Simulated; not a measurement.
# Monolayer GeSe, strain +4 %: surface electronic structure

Wanted: the bands by layer, the work function or ionisation potential, and valence spectra of monolayer GeSe, strain +4 %.

Main program and level: unnamed code; DFT, PBEsol, plane-wave PAW, scalar-relativistic; PAW set soft_1.

## 1. The starting structure

The cell holds 4 atoms: 2 Ge and 2 Se. Cell: a = 3.973 Å, b = 4.555 Å, c = 17.784 Å, α = 90.0°, β = 90.0°, γ = 90.0°. It derives from GeSe. How the cell was made: sheets cut from a layered crystal; 1 sheet; biaxial strain (%): 4. Regions: L1, 2 atoms (1 Se and 1 Ge); L2, 2 atoms (1 Ge and 1 Se). Vacuum lies along c.

## 2. Relaxing the atoms

The cut or typed positions aren't at rest, and spectra shift with geometry, so the relaxation comes first. A dispersion term is on.

Input file input.yaml:

```yaml
crystal:
  lattice:
    - [3.9728, 0.0, 0.0]
    - [0.0, 4.5552, 0.0]
    - [0.0, 0.0, 17.78382]
  atoms:
    - { symbol: Ge, position: [0.25, 0.394, 0.578268336] }
    - { symbol: Se, position: [0.75, 0.003, 0.561886591] }
    - { symbol: Se, position: [0.25, 0.503, 0.438113409] }
    - { symbol: Ge, position: [0.75, 0.894, 0.421731664] }
kpoints:
  mp_grid: { grid: [6, 6, 1] }
scf:
  occupations: { method: fermi_dirac, width: 0.02 }
  n_extra_bands: 8
hamiltonian:
  xc: pbesol
  pseudopotentials: { kind: paw, paw: { folder: soft_1 }, xc_functional: pbe }
  dispersion: d3bj
output:
  forces: true
  write_potential: true
  volumetric_format: []
relax:
  f_tol: 0.03
  max_steps: 45
```

Command:

```console
> dft run input.yaml --threads 4 --pin off --max-ram 11264MiB --backend cpu --events-out ev --progress --plain --runs-dir out
```

Numbers of over 12 decimals in the logs are rounded to 6 here.

The log of the run:

```text
scf.n_extra_bands = 8 over 30 filled bands (N_el = 60.0): the run solves 38 bands
Engine: dft, aarch64-unknown-linux-gnu
Pseudopotentials: kind: paw
Pseudopotential: Ge, paw, valence charge 14, recommended cutoff 420 eV (normal), soft_1/Ge.paw
Pseudopotential: Se, paw, valence charge 16, recommended cutoff 420 eV (normal), soft_1/Se.paw
Functional definition: PBEsol
  exchange = pbesol_x
  correlation = pbesol_c
Crystal: 4 atoms, lattice volume = 321.832 Å³
Basis set: ecut = 420 eV, 6297 PW (Γ), exchange–correlation on 54×64×240 points (8 copies of the dense FFT grid, shifted against one another)
Bands: 38, of which v1, the nominal top of the filled ones, is band 30 counted from 1 (29 counted from 0)
Symmetry: 4 space group operations
Space group: Pmn21 (ITA 31), of the structure as read, at distance tolerance 6.9e-5 Å
k-points: 16 of 36 (time reversal used)
Non-local potential: Ge, projectors of the file, l = 0: 2, l = 1: 2, l = 2: 3, l = 3: 1
Non-local potential: Se, projectors of the file, l = 0: 2, l = 1: 2, l = 2: 3, l = 3: 1
PAW form: soft (Blöchl's): semilocal exchange-correlation on the pseudo side does not see the compensation charge
PAW frozen core: Ge, regenerated for the run's functional, and the local potential with it (the file was generated under x = pbe(κ = 0.804, μ = 0.219515), c = pbe(β = 0.066725))
PAW frozen core: Se, regenerated for the run's functional, and the local potential with it (the file was generated under x = pbe(κ = 0.804, μ = 0.219515), c = pbe(β = 0.066725))
PAW one-centre angular grid: Ge, 590 points (default); XC on 64 Gauss nodes
PAW one-centre angular grid: Se, 590 points (default); XC on 64 Gauss nodes
Initial density: superposition of atomic densities (neutral atoms: chi_scale 0, normalization atom)
Initial wavefunctions: pseudopotential atomic-orbital guess
Functional: x = pbesol(κ = 0.804, μ = 0.123457), c = pbesol(β = 0.046)
iter 1 solved again at ethr=2.03e-3 eV; its pass at ethr=3.10e-3 eV (dr2=1.22e0 eV) is discarded
SCF iter   1: F=—  HF=-19356.855671 eV  |F-HF|=—  |Δ(HF+E_count)|=         —  Δρ=1.49e-2  dr2=1.23e0  ethr=2.03e-3  ⟨swp⟩=1.2  Hψ=3401  notcnv=0
preconditioner: auto → Resta (q_TF=auto, 2.062 Å⁻¹)  ε∞=1.9  [insulator: Δε(μ)=1.712 eV  Ē_g=9.556 eV  σ=0.020 eV  W_gap=1.00  n_scr=42 (ndim 8)  ℏωp=9.3 eV  f_vac=0.636  D(μ)=0.00/eV (n_scr^D=0)  ε∞_Penn≈1.9  vacuum switching on, ρ_ref=6.6e-3 e/Å³]
SCF iter   2: F=—  HF=-19356.562568 eV  |F-HF|=—  |Δ(HF+E_count)|=   2.93e-1  Δρ=7.10e-3  dr2=1.25e-1  ethr=2.03e-3  ⟨swp⟩=3.1  Hψ=955  notcnv=0
SCF iter   3: F=—  HF=-19356.544618 eV  |F-HF|=—  |Δ(HF+E_count)|=   1.80e-2  Δρ=3.39e-3  dr2=3.23e-2  ethr=2.09e-4  ⟨swp⟩=3.0  Hψ=1303  notcnv=0  defer=41
SCF iter   4: F=—  HF=-19356.543700 eV  |F-HF|=—  |Δ(HF+E_count)|=   9.18e-4  Δρ=4.93e-4  dr2=7.19e-4  ethr=5.39e-5  ⟨swp⟩=2.1  Hψ=738  notcnv=0  defer=41
SCF iter   5: F=—  HF=-19356.544248 eV  |F-HF|=—  |Δ(HF+E_count)|=   5.48e-4  Δρ=1.44e-4  dr2=6.01e-5  ethr=1.20e-6  ⟨swp⟩=2.0  Hψ=948  notcnv=0  defer=41
SCF iter   6: F=-19356.544326 eV  HF=-19356.544332 eV  |F-HF|=5.62e-6  |Δ(HF+E_count)|=   8.43e-5  Δρ=3.85e-5  dr2=5.76e-6  ethr=3.75e-8  ⟨swp⟩=10.8  Hψ=4871  notcnv=0
SCF 1 converged in 6 iterations: F = -19356.544326 eV  dr2 = 5.76e-6
  greatest PAW one-centre occupation: 1.000 electrons in one spin orbital (limit 2), on the Se atom at site 1 (counted from 0), in its partial waves of l = 2
relax step   1: F+E_penalty+E_count = -19356.54432624 eV  Δ(F+E_penalty+E_count) = +0.000e0 eV  max|allowed force component| = 5.164e-1 eV/Å  Δτ_max = 0.0000 Å  (6 SCF iters, dr2 threshold 2.25e-5 eV, accepted)
Initial density: handed on by an earlier stage of this run
Initial wavefunctions: those handed on with the density
iter 1 solved again at ethr=1.77e-4 eV; its pass at ethr=3.10e-3 eV (dr2=1.06e-1 eV) is discarded
SCF iter   1: F=—  HF=-19356.652528 eV  |F-HF|=—  |Δ(HF+E_count)|=         —  Δρ=6.62e-3  dr2=1.06e-1  ethr=1.77e-4  ⟨swp⟩=1.5  Hψ=2413  notcnv=0  defer=47
preconditioner: auto → Resta (q_TF=auto, 2.062 Å⁻¹)  ε∞=2.0  [insulator: Δε(μ)=1.502 eV  Ē_g=9.482 eV  σ=0.020 eV  W_gap=1.00  n_scr=42 (ndim 8)  ℏωp=9.3 eV  f_vac=0.659  D(μ)=0.00/eV (n_scr^D=0)  ε∞_Penn≈2.0  vacuum switching on, ρ_ref=6.5e-3 e/Å³]
SCF iter   2: F=—  HF=-19356.630755 eV  |F-HF|=—  |Δ(HF+E_count)|=   2.18e-2  Δρ=3.36e-3  dr2=1.66e-2  ethr=1.77e-4  ⟨swp⟩=2.9  Hψ=793  notcnv=0  defer=47
SCF iter   3: F=—  HF=-19356.629496 eV  |F-HF|=—  |Δ(HF+E_count)|=   1.26e-3  Δρ=9.24e-4  dr2=1.90e-3  ethr=2.76e-5  ⟨swp⟩=2.3  Hψ=822  notcnv=0  defer=50
SCF iter   4: F=—  HF=-19356.629284 eV  |F-HF|=—  |Δ(HF+E_count)|=   2.12e-4  Δρ=1.93e-4  dr2=1.07e-4  ethr=3.17e-6  ⟨swp⟩=2.2  Hψ=1074  notcnv=0  defer=50
SCF iter   5: F=-19356.629288 eV  HF=-19356.629285 eV  |F-HF|=2.94e-6  |Δ(HF+E_count)|=   1.55e-6  Δρ=5.89e-5  dr2=8.55e-6  ethr=2.78e-8  ⟨swp⟩=9.6  Hψ=4519  notcnv=0
SCF 2 converged in 5 iterations: F = -19356.629288 eV  dr2 = 8.55e-6
relax step   2: F+E_penalty+E_count = -19356.62928841 eV  Δ(F+E_penalty+E_count) = -8.496e-2 eV  max|allowed force component| = 1.829e-1 eV/Å  Δτ_max = 0.1939 Å  (5 SCF iters, dr2 threshold 1.67e-5 eV, accepted)
SCF iter   1: F=—  HF=-19356.641324 eV  |F-HF|=—  |Δ(HF+E_count)|=         —  Δρ=1.29e-3  dr2=4.81e-3  ethr=5.74e-5  ⟨swp⟩=4.8  Hψ=1313  notcnv=0  defer=50
preconditioner: auto → Resta (q_TF=auto, 2.062 Å⁻¹)  ε∞=2.0  [insulator: Δε(μ)=1.543 eV  Ē_g=9.432 eV  σ=0.020 eV  W_gap=1.00  n_scr=42 (ndim 8)  ℏωp=9.3 eV  f_vac=0.656  D(μ)=0.00/eV (n_scr^D=0)  ε∞_Penn≈2.0  vacuum switching on, ρ_ref=6.5e-3 e/Å³]
SCF iter   2: F=—  HF=-19356.640204 eV  |F-HF|=—  |Δ(HF+E_count)|=   1.12e-3  Δρ=6.50e-4  dr2=6.19e-4  ethr=8.01e-6  ⟨swp⟩=2.1  Hψ=921  notcnv=0  defer=50
SCF iter   3: F=—  HF=-19356.640154 eV  |F-HF|=—  |Δ(HF+E_count)|=   5.05e-5  Δρ=2.17e-4  dr2=8.97e-5  ethr=1.03e-6  ⟨swp⟩=3.0  Hψ=1038  notcnv=0  defer=50
SCF iter   4: F=—  HF=-19356.640144 eV  |F-HF|=—  |Δ(HF+E_count)|=   9.47e-6  Δρ=4.34e-5  dr2=4.84e-6  ethr=1.49e-7  ⟨swp⟩=3.0  Hψ=1038  notcnv=0  defer=50
SCF iter   5: F=-19356.640145 eV  HF=-19356.640145 eV  |F-HF|=1.85e-7  |Δ(HF+E_count)|=   2.11e-7  Δρ=1.06e-5  dr2=3.24e-7  ethr=3.48e-9  ⟨swp⟩=10.0  Hψ=4687  notcnv=0
SCF 3 converged in 5 iterations: F = -19356.640145 eV  dr2 = 3.24e-7
  greatest PAW one-centre occupation: 1.000 electrons in one spin orbital (limit 2), on the Se atom at site 2 (counted from 0), in its partial waves of l = 2
relax step   3: F+E_penalty+E_count = -19356.64014470 eV  Δ(F+E_penalty+E_count) = -1.086e-2 eV  max|allowed force component| = 2.961e-2 eV/Å  Δτ_max = 0.0364 Å  (5 SCF iters, dr2 threshold 2.09e-6 eV, accepted)
iter 1 solved again at ethr=5.40e-10 eV; its pass at ethr=3.10e-3 eV (dr2=3.24e-7 eV) is discarded
SCF iter   1: F=—  HF=-19356.640149 eV  |F-HF|=—  |Δ(HF+E_count)|=         —  Δρ=1.06e-5  dr2=3.24e-7  ethr=5.40e-10  ⟨swp⟩=1.0  Hψ=1600  notcnv=0  defer=50
preconditioner: auto → Resta (q_TF=auto, 2.062 Å⁻¹)  ε∞=2.0  [insulator: Δε(μ)=1.537 eV  Ē_g=9.425 eV  σ=0.020 eV  W_gap=1.00  n_scr=42 (ndim 8)  ℏωp=9.3 eV  f_vac=0.656  D(μ)=0.00/eV (n_scr^D=0)  ε∞_Penn≈2.0  vacuum switching on, ρ_ref=6.4e-3 e/Å³]
SCF iter   2: F=-19356.640145 eV  HF=-19356.640145 eV  |F-HF|=1.17e-7  |Δ(HF+E_count)|=   4.35e-6  Δρ=5.63e-6  dr2=9.69e-8  ethr=1.67e-10  ⟨swp⟩=7.0  Hψ=3660  notcnv=0
SCF 4 converged in 2 iterations: F = -19356.640145 eV  dr2 = 9.69e-8
relax step   4: F+E_penalty+E_count = -19356.64014475 eV  Δ(F+E_penalty+E_count) = -5.284e-8 eV  max|allowed force component| = 2.962e-2 eV/Å  Δτ_max = 0.0000 Å  (2 SCF iters, accepted)
NSCF: frozen V_eff on 16 k-points
the band table was solved once a step of the walk had ended and its energy, with any forces and stress, was formed, with the checks that follow a solve (3303 applications of the Hamiltonian). They found nothing against the state; the energy, forces and stress were not computed again (output.eigenvalues in the input reference)
WARN: The input density's exchange-correlation potential varies sharply where the density is thin. Do not read a vacuum level from v_tot or v_xc, or from such a field of the output density. On a cell that repeats whose density bears no net charge and no dipole along the vacuum's axis use v_es (v_loc + v_h of the components); under efield.dipole_correction with no amplitude use v_es + v_field, which holds any external [...]
SCF converged after 2 iterations
Free energy (F): -19356.640145 eV
Harris-Foulkes:  -19356.640145 eV  (|F-HF|=1.17e-7)
Internal energy: -19356.640145 eV  (E = F + TS)
E sigma→0 (E₀):  -19356.640145 eV
Fermi energy:    -0.589806 eV
--- Per-component energies (eV) ---
  E_band       = -1613.797626
  E_kinetic    = 401.221801
  E_local      = -39486.930245  (includes V_loc(G=0)·N_el)
  E_nonlocal   = -276.853615
  E_hartree    = 19498.262544
  E_xc         = -309.985117
  E_vxc        = -308.447442  (∫ρ·V_xc dr)
  E_paw        = -8104.733389  (= ΣΔE_a)
  E_vpaw       = -939.277812  (= ΣTr[D̂ρ^β])
  E_aug_tail   = -0.000730  (compensation charges beyond the density's cutoff)
  E_ewald      = 8919.229384
  E_disp       = -0.703558  (pairwise vdW)
  E_core_change = 3.852779  (= ΣΔE_core)
  E_smearing   = -0.000000  (= −TS)
  E_closure    = -0.000000  (closes the sum)
  Σ components = -19356.640145   (vs F -19356.640145, Δ=0.00e0)
--- Forces (eV/Å), atoms counted from 1 ---
  atom   1  Ge     0.00000000     0.02961135    -0.00634877
  atom   2  Se    -0.00000000    -0.02963397     0.01445891
  atom   3  Se    -0.00000000    -0.02963397    -0.01445891
  atom   4  Ge     0.00000000     0.02961135     0.00634877
  max |Σ_I F_I| component: 4.52e-5 eV/Å
--- Band table (eV; the first three rows and the last of 16) ---
  k-point 0: bands = [... 26 lower, -4.1626, -2.7375, -2.5671, -1.5079, 0.6327, 1.2273, 1.7371, 2.5458, ... 4 higher]
  k-point 1: bands = [... 26 lower, -4.0268, -2.7354, -2.1282, -1.8006, 0.8282, 1.1642, 1.3849, 2.1310, ... 4 higher]
  k-point 2: bands = [... 26 lower, -3.3452, -2.8332, -2.3002, -1.3583, 0.1787, 1.1890, 1.4551, 1.6139, ... 4 higher]
  k-point 15: bands = [... 26 lower, -4.5709, -4.5709, -2.4855, -2.4855, 2.1075, 2.1075, 3.4870, 3.4870, ... 4 higher]
--- Relaxed structure (4 steps of the walk, 4 accepted, 0 SCFs on fresh bases) ---
  F+E_penalty+E_count = -19356.64014475 eV   max|allowed force component| = 2.962e-2 eV/Å
  atoms:
    - { symbol: Ge, position: [0.250000, 0.387698, 0.569493] }
    - { symbol: Se, position: [0.75, 0.0093016, 0.567778] }
    - { symbol: Se, position: [0.250000, 0.509302, 0.432222] }
    - { symbol: Ge, position: [0.75, 0.887698, 0.430507] }
```

Run time: 17 s. Hardware: 4 threads of Arm Neoverse V1, shared host; peak memory 0.65 GiB.

Step by step:

| step | energy less that of the first step (eV) | largest force component (eV/Å) |
| --- | --- | --- |
| 1 | 0.0000 | 0.5164 |
| 2 | -0.0850 | 0.1829 |
| 3 | -0.0958 | 0.0296 |
| 4 | -0.0958 | 0.0296 |

The run keeps the 4 symmetry operations that it works with, so distortions that break them were not tested.

The atoms that moved most (Å):

| atom | dx | dy | dz | length |
| --- | --- | --- | --- | --- |
| Ge1 | 0.000 | -0.029 | -0.156 | 0.159 |
| Ge4 | 0.000 | -0.029 | 0.156 | 0.159 |
| Se3 | 0.000 | 0.029 | -0.105 | 0.109 |
| Se2 | 0.000 | 0.029 | 0.105 | 0.109 |

The relaxed structure:

```xyz
4
Lattice="3.9728 0.0000 0.0000 0.0000 4.5552 0.0000 0.0000 0.0000 17.7838" Properties=species:S:1:pos:R:3
Ge    0.9932    1.7660   10.1278
Se    2.9796    0.0424   10.0973
Se    0.9932    2.3200    7.6866
Ge    2.9796    4.0436    7.6561
```

This step gave:

| Property | Result |
| --- | --- |
| free energy | -19356.6401 eV |
| Fermi energy | -0.5898 eV |
| symmetry operations | 4 |
| gap on the k-mesh | 1.537 eV |
| ionisation potential, upper face | 5.067 eV |
| upper vacuum level less the lowest empty level (Kohn–Sham affinity) | 3.530 eV |
| ionisation potential, lower face | 5.067 eV |

The relaxation ends 24 meV an atom lower, with a largest force component of 0.030 eV/Å.

## 3. Layer-resolved bands, DOS and potential

The main run: bands along the zone's path, the projected DOS and the planar potential.

Input file input.yaml:

```yaml
crystal:
  lattice:
    - [3.9728, 0.0, 0.0]
    - [0.0, 4.5552, 0.0]
    - [0.0, 0.0, 17.78382]
  atoms:
    - { symbol: Ge, position: [0.25, 0.3876984008, 0.5694932564] }
    - { symbol: Se, position: [0.75, 0.0093015992, 0.5677780871] }
    - { symbol: Se, position: [0.25, 0.5093015992, 0.4322219129] }
    - { symbol: Ge, position: [0.75, 0.8876984008, 0.4305067436] }
kpoints:
  mp_grid: { grid: [8, 6, 1] }
scf:
  occupations: { method: fermi_dirac, width: 0.02 }
  n_extra_bands: 8
hamiltonian:
  xc: pbesol
  pseudopotentials: { kind: paw, paw: { folder: soft_1 }, xc_functional: pbe }
output:
  forces: true
  write_potential: true
  volumetric_format: []
  dos:
    projected: true
    de: 0.05
    e_range: [-30, 12]
    method: { smearing: { sigma: 0.12, scheme: gaussian } }
  eigenstates:
    kpoints:
      - [0.5, 0.0, 0.0]
      - [0.45833333, 0.0, 0.0]
      - [0.41666667, 0.0, 0.0]
      - [0.375, 0.0, 0.0]
      - [0.33333333, 0.0, 0.0]
      - [0.29166667, 0.0, 0.0]
      # [... 40 more points ...]
      - [0.5, 0.08333333, 0.0]
      - [0.5, 0.04166667, 0.0]
    e_range: [-8.0, 6.0]
    unfold:
      supercell_matrix: [[1, 0, 0], [0, 1, 0], [0, 0, 1]]
      layers:
        axis: 3
        edges: [0.205583, 0.430936, 0.466261, 0.533739, 0.569064, 0.794417]
```

The log of the run:

```text
[...]
Crystal: 4 atoms, lattice volume = 321.832 Å³
Basis set: ecut = 420 eV, 6297 PW (Γ), exchange–correlation on 54×64×240 points (8 copies of the dense FFT grid, shifted against one another)
Bands: 38, of which v1, the nominal top of the filled ones, is band 30 counted from 1 (29 counted from 0)
Symmetry: 4 space group operations
[...]
k-points: 20 of 48 (time reversal used)
[...]
SCF iter   8: F=-19355.932550 eV  HF=-19355.932550 eV  |F-HF|=3.81e-8  |Δ(HF+E_count)|=   5.56e-7  Δρ=2.95e-6  dr2=2.78e-8  ethr=1.67e-10  ⟨swp⟩=15.4  Hψ=5657  notcnv=0
SCF 1 converged in 8 iterations: F = -19355.932550 eV  dr2 = 2.78e-8
[...]
NSCF: frozen V_eff on 48 k-points
SCF converged after 8 iterations
Free energy (F): -19355.932550 eV
[...]
Internal energy: -19355.932550 eV  (E = F + TS)
E sigma→0 (E₀):  -19355.932550 eV
Fermi energy:    -0.589628 eV
[...]
--- Forces (eV/Å), atoms counted from 1 ---
  atom   1  Ge     0.00000000     0.02906517     0.01233813
  atom   2  Se     0.00000000    -0.02906364     0.03249434
  atom   3  Se     0.00000000    -0.02906364    -0.03249434
  atom   4  Ge     0.00000000     0.02906517    -0.01233813
  max |Σ_I F_I| component: 3.06e-6 eV/Å
--- Band table (eV; the first three rows and the last of 20) ---
  k-point 0: bands = [... 26 lower, -4.1622, -2.7372, -2.5660, -1.5070, 0.6329, 1.2268, 1.7366, 2.5461, ... 4 higher]
  k-point 1: bands = [... 26 lower, -4.0264, -2.7351, -2.1272, -1.7999, 0.8284, 1.1640, 1.3845, 2.1313, ... 4 higher]
  k-point 2: bands = [... 26 lower, -3.3443, -2.8329, -2.2997, -1.3574, 0.1786, 1.1888, 1.4556, 1.6142, ... 4 higher]
  k-point 19: bands = [... 26 lower, -4.5705, -4.5705, -2.4846, -2.4846, 2.1076, 2.1076, 3.4876, 3.4876, ... 4 higher]
```

It took 23 s on 4 threads; peak memory 0.84 GiB; 87 s of CPU time.

The column dr2 measures how far the density is from self-consistency, as an energy; F and HF (Harris–Foulkes) agree once it is small.

This step gave:

```
free energy                                                         : -19355.9326 eV
Fermi energy                                                        : -0.5896 eV
gap on the k-mesh                                                   : 1.536 eV
zero of energy                                                      : valence-band maximum
share of occupied states in no projected shell                      : 0.0037 of the occupied states in the window
ionisation potential, upper face                                    : 5.010 eV
upper vacuum level less the lowest empty level (Kohn–Sham affinity) : 3.627 eV
ionisation potential, lower face                                    : 5.010 eV
gap on the path                                                     : 1.383 eV
```

A(k,E), total over k along the path and E. Zero: valence-band maximum.

Values in eV⁻¹, 12 rows by 16 columns, each cell a mean:
```
1.62 1.68 1.92 1.91 1.33 1.29 1.45 2.70 3.23 2.18 2.07 1.84 1.87 1.97 2.38 2.01
2.18 2.11 1.81 1.45 1.80 2.46 2.10 1.46 0.83 1.43 0.24 0.16 0.18 0.83 1.32 1.87
1.65 1.07 0.47 0.61 0.63 0.46 1.00 1.33 1.60 0.32 0.08 0.07 0.07 0.11 0.90 1.83
0.20 0.19 0.17 0.19 0.19 0.17 0.29 0.32 0.27 0.16 0.08 0.07 0.07 0.08 0.14 0.20
0.62 1.13 1.22 1.05 1.05 1.31 1.17 1.39 1.84 1.40 0.28 0.19 0.19 0.24 0.46 0.58
1.70 1.24 1.19 1.65 1.82 1.65 1.71 1.17 0.44 0.75 1.78 1.81 1.81 1.81 1.69 1.70
2.06 1.71 1.08 0.62 0.49 0.86 1.94 2.89 3.07 1.82 0.96 0.29 0.27 0.48 1.57 2.08
1.88 1.98 2.02 1.95 1.96 1.97 1.32 0.76 0.88 1.43 1.31 1.78 1.79 1.89 2.00 1.90
0.16 0.33 0.83 1.03 0.99 0.57 0.17 0.09 0.10 0.89 1.75 1.82 1.96 1.83 0.66 0.16
0.05 0.07 0.11 0.18 0.18 0.10 0.06 0.04 0.04 0.08 0.32 0.51 0.38 0.17 0.08 0.05
0.03 0.07 0.51 0.91 0.90 0.57 0.09 0.04 0.02 0.04 0.06 0.07 0.07 0.05 0.03 0.03
0.02 0.62 0.54 0.09 0.09 0.47 0.79 0.15 0.02 0.02 0.03 0.03 0.03 0.03 0.02 0.02
```
Columns: k along the path (Å⁻¹) from 0 to 2.96 (not evenly spaced); rows upwards: E (eV) from -6.93 to 3.76.

A(k,E), top over k along the path and E. Zero: valence-band maximum.

Ten even steps from '0' (0.00 eV⁻¹) to '9' (1.24 eV⁻¹), each cell a mean:
```
523233211221236897556665435866
155334433224467631431112341341
535432233455631113200000023136
453343333443123342000000002423
433100111001224420000000000245
000000000000010000000000000000
000000000000000000000000000000
000001111001221121000000000000
112443333443113445200000000111
665433212344332101554333456666
111112455433321100134555432111
543322111111356522100000000135
223211000124346786641000014643
554223334432331132125312553355
013444322332100003201455224310
000012332100000000332222441000
000000000000000000024443100000
000000000000000000000000000000
000000121000000000000000000000
000002212210000000000000000000
000120000022000000000000000000
001200000001200000000000000000
```
Columns: k along the path (Å⁻¹) from 0 to 2.96 (not evenly spaced); rows upwards: E (eV) from -6.93 to 3.76.

[end of part 1 of 3]

[Logs are printed without paths, hosts, clocks, repeated set-up lines and the standing remarks that a program may print on its own settings, such as how far it seeks lower states.]

[Hosts, paths, dates, database ids (printed as entryN), source tags and the programs' standing remarks are cut or masked in the printed files.]

[Maps of the electrostatic potential energy from the program leave out the sawtooth potential of an applied field or a dipole correction, so their vacuum need not be flat; work functions include it.]
